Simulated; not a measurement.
## Ge (Fd-3m, 2 atoms in the cell): stress along the axis against strain, fitted and tested on a withheld row

System: Ge (Fd-3m, 2 atoms in the cell), 2 Ge in the cell. From the study “Ge (Fd-3m, 2 atoms in the cell): modes against uniaxial strain along [001]”.

Method: DFT r2SCAN, scalar-relativistic, plane waves, PAW; PAW set soft_1. Settings shared by all rows: cutoff 500 eV, 12×12×12 k-mesh, Gaussian occupations, smearing width 0.02 eV. The PAW files were made for PBE; the program adapts parts of them to the functional of the run, but their partial waves stay those of PBE, an approximation that was not tested in this session. Only the zone centre was solved, so an instability at another wavevector cannot show here. The k mesh is shifted off Γ, so the gap on the mesh misses a band edge that lies there. The shift also lowers the symmetry that the program can use, which splits degenerate modes slightly; labels are left out.

Stress is positive in compression; energies are extrapolated to zero smearing, and E0 is that at rest; the edges not held and the atoms are relaxed in each cell; all runs use 12×12×12 k points and Gaussian smearing of 0.02 eV.

Computed values, one withheld:

| strain (%) | stress along the axis (GPa) |
| --- | --- |
| -4 | 3.963 |
| -3 | 3.014 |
| -2 | 2.034 |
| -1 | 1.029 |
| 0 | ? |
| 1 | -1.042 |
| 2 | -2.097 |
| 3 | -3.159 |
| 4 | -4.225 |

Q: Choose a law, fit it, and give the withheld stress along the axis (strain = 0 %).

**Law.** Hooke's law makes the stress proportional to the strain at first, and higher-order elasticity bends the line, so a cubic is fitted; stress is positive in compression. In symbols, σ = c0 + c1 x + c2 x² + c3 x³, x in %, with stress along the axis in GPa.

**Fit.** Least squares on 8 rows gives c0 = 0.0018198, c1 = -1.03588, c2 = -0.0082926 and c3 = 7.7525e-4.

| strain (%) | computed | fit | computed − fit |
| --- | --- | --- | --- |
| -4 | 3.963 | 3.9630 | 0.0000 |
| -3 | 3.014 | 3.0139 | 0.0001 |
| -2 | 2.034 | 2.0342 | -0.0002 |
| -1 | 1.029 | 1.0286 | 0.0004 |
| 1 | -1.042 | -1.0416 | -0.0004 |
| 2 | -2.097 | -2.0969 | -0.0001 |
| 3 | -3.159 | -3.1595 | 0.0005 |
| 4 | -4.225 | -4.2248 | -0.0002 |

The slope at zero strain gives a Young’s modulus of −100 c1 = 104 GPa along [001].

**Prediction.** At strain = 0 % the law predicts 0.0018 GPa. The computed value is 0.003 GPa, 0.0012 above the prediction. The row lies between fitted rows, so this is an interpolation. The miss is 4 times the rms residual of the fit, 0.0003.

Measured cost of this study's runs, whether or not they are used above (r2SCAN, Ge, 2 atoms, k-mesh 12×12×12, cutoff 500 eV), all on 4 threads of Arm Neoverse V1, shared host:

| run | runs | wall time |
| --- | --- | --- |
| cell relaxation | 10 | 7.8 to 51 s each |
| DFPT phonons | 9 | 47 s to 2.9 min each |

[Hosts, paths, dates, database ids (printed as entryN), source tags and the programs' standing remarks are cut or masked in the printed files.]
